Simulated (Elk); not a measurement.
# Optical spectrum of CuI (Marshite), level by level, part 2 of 3

How far do the settings move the optical read-outs of CuI (Marshite)? The cell comes from an older database entry, whose edges can differ from later determinations, mostly by under a per cent.

Elk 11.2.3 (patched build); DFT, LDA, all-electron APW+lo, Dirac cores, scalar-relativistic bands, independent-particle optical response without local fields.

So far. Step 7 (Functional PBE): ε∞ goes from 7.36 to 6.88, at 1.5 times the base run's time with the bands' step included (this step alone took 1.4 s, against 1.3 s). Step 8 (Ground state with TB-mBJ): With TB-mBJ the gap on the mesh is 2.32 eV, against 0.93 eV in the first ground state.

The database entry behind the starting cell differs from later determinations by our own check (about 0.15 % long (mineral sample)), so it need not match the best structure at ambient conditions.

### 9. Functional TB-mBJ

The TB-mBJ potential is a meta-GGA potential fitted to gaps; it has no energy functional, so it serves for bands and spectra only.

This step: DFT, mBJ, all-electron APW+lo, Dirac cores, scalar-relativistic bands, independent-particle optical response without local fields (Elk 11.2.3 (patched build)).

Contents of elk.in:

```
tasks
  121

optcomp
  1 1

xctype
  100 208 12

metagga
  .true.

nempty
  12

lorbcnd
  .true.

rgkmax
  7.0

swidth
  0.0055124

wplot
  400 100 0
  0.0 0.58799

sppath
  './'

avec
  0.000000000000 5.728704746803 5.728704746803
  5.728704746803 0.000000000000 5.728704746803
  5.728704746803 5.728704746803 0.000000000000

atoms
  2
  'I.in'
  1
  0.000000000000 0.000000000000 0.000000000000   0.000 0.000 0.000
  'Cu.in'
  1
  0.750000000000 0.750000000000 0.750000000000   0.000 0.000 0.000

ngridk
  9 9 9
```

On the command line:

```sh
$ OMP_NUM_THREADS=4 elk
```

Numbers of over 12 decimals in the logs are rounded to 6 here.

Output:

```text
┌─────────────────────────────────┐
│ Elk code version 11.2.3 started │
└─────────────────────────────────┘

Info(readinput): parameters set by metagga option
 lmaxi : 2
 gmaxvr :    16.00000000
 nrmtscf :    3.000000000
 msmgmt : 4
 epspot :    1000000.000
 epsengy :   0.1000000000E-05
 rminall :   0.1000000000E-04

┌────────────────────┐
│ Current task : 121 │
└────────────────────┘
Info(checkmt): changed muffin-tin radius of species 1 (I) from   2.6000 to   2.5538
Info(checkmt): changed muffin-tin radius of species 2 (Cu) from   2.4000 to   2.3574

Info(dielectric):
 dielectric tensor written to EPSILON_ij.OUT
 optical conductivity written to SIGMA_ij.OUT
 for components
  i = 1, j = 1

┌──────────────────┐
│ Elk code stopped │
└──────────────────┘
```

It took 1.6 s on 4 threads of Arm Neoverse V1, shared host; peak memory 0.06 GiB; 6.8 s of CPU time.

Read-outs, printed or worked out from the files:

```
electronic dielectric constant ε∞, mean over x, y and z (by symmetry where fewer were run) : 4.949
main peak of Im epsilon, first axis                                                        : 7.892 eV
```

TB-mBJ gaps from this build of Elk lie 0.1 to 0.25 eV off published all-electron values in test cases.

The Im ε has structure finer than the step of the table below, so its rows give means over 0.5 eV, whole bins alone (the curve runs from 0 to 16.0 eV). Peaks (eV: height): base run 3.32: 4.68, 4.16: 8.64, 4.64: 7.62, 6.20: 9.85, 6.80: 9.77, 8.60: 4.32; functional TB-mBJ 4.72: 6.69, 7.88: 8.74, 9.28: 5.41.

The runs together. Table of Im ε by photon energy; means over each step:

```
photon energy (eV)  base run  functional TB-mBJ
               0.5     0.236             0.0179
               1.0     0.948             0.0389
               1.5      1.34             0.0694
               2.0      1.57              0.149
               2.5      2.87              0.361
               3.0      3.80              0.779
               3.5      3.82               1.61
               4.0      5.97               2.81
               4.5      7.10               4.55
               5.0      5.34               5.44
               5.5      6.31               3.86
               6.0      8.61               4.93
               6.5      8.65               4.88
               7.0      8.52               5.20
               7.5      5.33               7.68
               8.0      3.26               7.76
               8.5      3.94               4.05
               9.0      3.70               4.08
               9.5      3.46               4.55
              10.0      2.18               3.91
              10.5      1.59               2.68
              11.0      1.41               1.88
              11.5      1.13               1.79
              12.0      1.17               1.50
              12.5      1.17               1.60
              13.0     0.934               1.24
              13.5     0.816               1.10
              14.0     0.907              0.996
              14.5     0.889              0.904
              15.0     0.728              0.856
              15.5     0.686              0.671
```

ε∞ goes from 7.36 to 4.95, at 7.8 times the base run's time with the bands' step included (this step alone took 1.6 s, against 1.3 s).

### 10. RPA with local fields, TB-mBJ

Local fields let the induced charge screen the field inside the cell, which as a rule lowers ε, most along directions where the density is uneven.

This step: DFT, mBJ, all-electron APW+lo, Dirac cores, scalar-relativistic bands, RPA, optical limit (Elk 11.2.3 (patched build)).

elk.in: that of step 9 with these lines changed.

```diff
@@ -1,3 +1,9 @@
 tasks
-  121
+  320
+
+fxctype
+  1
+
+gmaxrf
+  2.0
```

On the command line:

```sh
$ OMP_NUM_THREADS=4 elk
```

Output:

```text
┌─────────────────────────────────┐
│ Elk code version 11.2.3 started │
└─────────────────────────────────┘

Info(readinput): parameters set by metagga option
 lmaxi : 2
 gmaxvr :    16.00000000
 nrmtscf :    3.000000000
 msmgmt : 4
 epspot :    1000000.000
 epsengy :   0.1000000000E-05
 rminall :   0.1000000000E-04

┌────────────────────┐
│ Current task : 320 │
└────────────────────┘
Info(checkmt): changed muffin-tin radius of species 1 (I) from   2.6000 to   2.5538
Info(checkmt): changed muffin-tin radius of species 2 (Cu) from   2.4000 to   2.3574

Info(tddftlr):
 Dielectric tensor written to EPSILON_TDDFT_ij.OUT
 Inverse written to EPSINV_TDDFT_ij.OUT
 Macroscopic part written to EPSM_TDDFT_ij.OUT
 for components
  i = 1, j = 1

 Faraday angle parameters Δδ and Δβ written to FARADAY.OUT
 MOKE Kerr angle written to KERR_TDDFT.OUT
 Magnetic linear dichroism (MLD) spectrum written to MLD.OUT

 Note that the q-vector is zero and therefore the head of the
 tensor is a 3 × 3 matrix and the wings are 3 × ngrf matrices

┌──────────────────┐
│ Elk code stopped │
└──────────────────┘
```

It took 7.3 min on 4 threads; peak memory 0.16 GiB; 28 min of CPU time.

This step gave:

- electronic dielectric constant ε∞, mean over x, y and z (by symmetry where fewer were run): 4.364
- main peak of Im epsilon, first axis: 7.975 eV

TB-mBJ gaps from this build of Elk lie 0.1 to 0.25 eV off published all-electron values in test cases.

The runs together. The Im ε by photon energy; read off at these points:

```
photon energy (eV)  functional TB-mBJ  RPA with local fields, TB-mBJ
              0.00                  0                              -
              0.50             0.0178                         0.0159
              1.00             0.0386                         0.0347
              1.50             0.0683                         0.0623
              2.00              0.134                          0.127
              2.50              0.307                          0.302
              3.00              0.692                          0.700
              3.50               1.73                           1.72
              4.00               3.03                           2.99
              4.50               4.31                           3.83
              4.72               6.69                           6.06
              5.00               5.37                           4.82
              5.50               3.53                           2.85
              6.00               4.84                           3.42
              6.12               5.46                           3.85
              6.50               4.96                           3.73
              7.00               4.79                           3.48
              7.40               8.05                           5.47
              7.50               7.67                           5.42
              7.88               8.74                           6.06
              8.00               8.12                           6.36
              8.50               3.77                           3.40
              9.00               3.93                           2.41
              9.28               5.41                           3.06
              9.50               4.22                           2.94
             10.00               3.95                           3.10
             10.50               2.62                           2.93
             11.00               1.75                           1.82
             11.50               1.75                           1.79
             12.00               1.40                           1.43
             12.50               1.67                           1.41
             13.00               1.16                           1.28
             13.50               1.09                           1.22
             14.00              0.972                           1.04
             14.50              0.886                          0.986
             15.00              0.900                          0.893
             15.50              0.673                          0.838
```

Against “functional TB-mBJ”: ε∞ goes from 4.95 to 4.36 and the main peak goes from 7.89 to 7.97 eV, at 5.1 times that run's time with the bands' step included (this step alone took 7.3 min, against 1.6 s).

### 11. Bootstrap kernel, TB-mBJ

The bootstrap kernel takes its long-range strength from the dielectric function itself, with no typed parameter.

This step: DFT, mBJ, all-electron APW+lo, Dirac cores, scalar-relativistic bands, linear-response TDDFT with the bootstrap kernel, optical limit (Elk 11.2.3 (patched build)).

elk.in: that of step 10 with these lines changed.

```diff
@@ -4,3 +4,3 @@
 fxctype
-  1
+  210
```

On the command line:

```sh
$ OMP_NUM_THREADS=4 elk
```

Output:

```text
┌─────────────────────────────────┐
│ Elk code version 11.2.3 started │
└─────────────────────────────────┘

Info(readinput): parameters set by metagga option
 lmaxi : 2
 gmaxvr :    16.00000000
 nrmtscf :    3.000000000
 msmgmt : 4
 epspot :    1000000.000
 epsengy :   0.1000000000E-05
 rminall :   0.1000000000E-04

┌────────────────────┐
│ Current task : 320 │
└────────────────────┘
Info(checkmt): changed muffin-tin radius of species 1 (I) from   2.6000 to   2.5538
Info(checkmt): changed muffin-tin radius of species 2 (Cu) from   2.4000 to   2.3574
Info(tddftlr): done 10 bootstrap iterations
 head of matrix v⁻¹⸍² f_xc v⁻¹⸍² :   0.1675507365
  multiplied by -4π gives α :   -2.105504652

Info(tddftlr):
 Dielectric tensor written to EPSILON_TDDFT_ij.OUT
 Inverse written to EPSINV_TDDFT_ij.OUT
 Macroscopic part written to EPSM_TDDFT_ij.OUT
 for components
  i = 1, j = 1

 Faraday angle parameters Δδ and Δβ written to FARADAY.OUT
 MOKE Kerr angle written to KERR_TDDFT.OUT
 Magnetic linear dichroism (MLD) spectrum written to MLD.OUT

 Note that the q-vector is zero and therefore the head of the
 tensor is a 3 × 3 matrix and the wings are 3 × ngrf matrices

┌──────────────────┐
│ Elk code stopped │
└──────────────────┘
```

The job ended after 7.4 min (4 threads; peak memory 0.16 GiB).

Read-outs, printed or worked out from the files:

```
electronic dielectric constant ε∞, mean over x, y and z (by symmetry where fewer were run) : 4.955
main peak of Im epsilon, first axis                                                        : 4.653 eV
```

TB-mBJ gaps from this build of Elk lie 0.1 to 0.25 eV off published all-electron values in test cases.

The runs together. Table of Im ε by photon energy; read off at these points:

```
photon energy (eV)  RPA with local fields, TB-mBJ  bootstrap kernel, TB-mBJ
              0.50                         0.0159                    0.0222
              1.00                         0.0347                    0.0489
              1.50                         0.0623                    0.0895
              2.00                          0.127                     0.189
              2.50                          0.302                     0.470
              3.00                          0.700                      1.13
              3.50                           1.72                      2.94
              4.00                           2.99                      4.98
              4.50                           3.83                      6.54
              4.64                           5.50                      8.30
              4.72                           6.06                      7.81
              5.00                           4.82                      5.62
              5.50                           2.85                      3.23
              6.00                           3.42                      4.20
              6.50                           3.73                      4.28
              7.00                           3.48                      4.07
              7.36                           5.30                      6.29
              7.50                           5.42                      5.75
              8.00                           6.36                      5.73
              8.50                           3.40                      2.68
              9.00                           2.41                      2.26
              9.50                           2.94                      2.75
             10.00                           3.10                      2.92
             10.28                           3.32                      3.00
             10.50                           2.93                      2.55
             11.00                           1.82                      1.59
             11.50                           1.79                      1.62
             12.00                           1.43                      1.28
             12.50                           1.41                      1.32
             13.00                           1.28                      1.18
             13.50                           1.22                      1.14
             14.00                           1.04                     0.961
             14.50                          0.986                     0.914
             15.00                          0.893                     0.854
             15.50                          0.838                     0.780
```

Against “RPA with local fields, TB-mBJ”: ε∞ goes from 4.36 to 4.96 and the main peak, at 7.97 eV before, now lies at 4.65 eV, at about the same cost with the bands' step included (this step alone took 7.4 min, against 7.3 min).

### 12. Ground state with TB-mBJ and spin-orbit coupling

This step: DFT, mBJ, all-electron APW+lo, Dirac cores, scalar-relativistic bands with second-variational spin-orbit coupling, ground state (Elk 11.2.3 (patched build)).

elk.in: that of step 11 with these lines changed.

```diff
@@ -1,12 +1,4 @@
 tasks
-  320
-
-fxctype
-  210
-
-gmaxrf
-  2.0
-
-optcomp
-  1 1
+  1
+  120
 
@@ -27,8 +19,16 @@
 
+spinorb
+  .true.
+
+cmagz
+  .true.
+
 swidth
-  0.0055124
+  0.0018375
 
-wplot
-  400 100 0
-  0.0 0.58799
+maxscl
+  100
+
+epsengy
+  1e-05
```

On the command line:

```sh
$ OMP_NUM_THREADS=4 elk
```

Output:

```text
Blaha '09 constant c :    1.263981174

RMS change in Kohn-Sham potential (target) :   0.5955707119     (   1000000.000    )
Absolute change in total energy (target)   :   0.3337762355E-03 (  0.1000000000E-04)

[... 25 loops left out ...]

┌──────────────────┐
│ Loop number : 28 │
└──────────────────┘

Energies :
 Fermi                       :     0.218076
 sum of occupied eigenvalues :     -5297.2274781906
 electron kinetic            :      9238.0045707060
 core electron kinetic       :      8866.9800879296
[...]
Moments :
 interstitial                :  -0.1145039275E-19
 muffin-tins
  species : 1 (I)
   atom 1                    :   0.1128741888E-21
  species : 2 (Cu)
   atom 1                    :  -0.1065542960E-20
 total in muffin-tins        :  -0.9526687713E-21
 total moment                :  -0.1240306152E-19

Tran-Blaha '09 constant c :    1.263898302

┌──────────────────────────────┐
│ Self-consistent loop stopped │
└──────────────────────────────┘

Warning : core states of species 1 leak from the muffin-tin :   0.2548818930E-03

Warning : core states of species 2 leak from the muffin-tin :   0.1793678699E-03

Wrote STATE.OUT
[key lines of the parts left out:]
total energy                :     -8524.3481481880
```

The job ended after 7.2 min (4 threads; peak memory 0.59 GiB).

Numbers from this step:

```
Fermi energy           : 5.934 eV
DOS at the Fermi level : 2.00e-9 states/eV/cell
gap on the k-mesh      : 2.212 eV
direct gap on the mesh : 2.212 eV
total moment           : -1.24e-20 μB
```

With TB-mBJ and spin-orbit coupling the gap on the mesh is 2.21 eV, against 0.93 eV in the first ground state.

(Part 2 of 3 ends here.)

[Machine, clock and banner lines and Python warnings are left out of the logs.]

[Logs are printed without paths, hosts, clocks, repeated set-up lines and the standing remarks that a program may print on its own settings, such as how far it seeks lower states.]

[Hosts, paths, dates, database ids (printed as entryN), source tags and the programs' standing remarks are cut or masked in the printed files.]
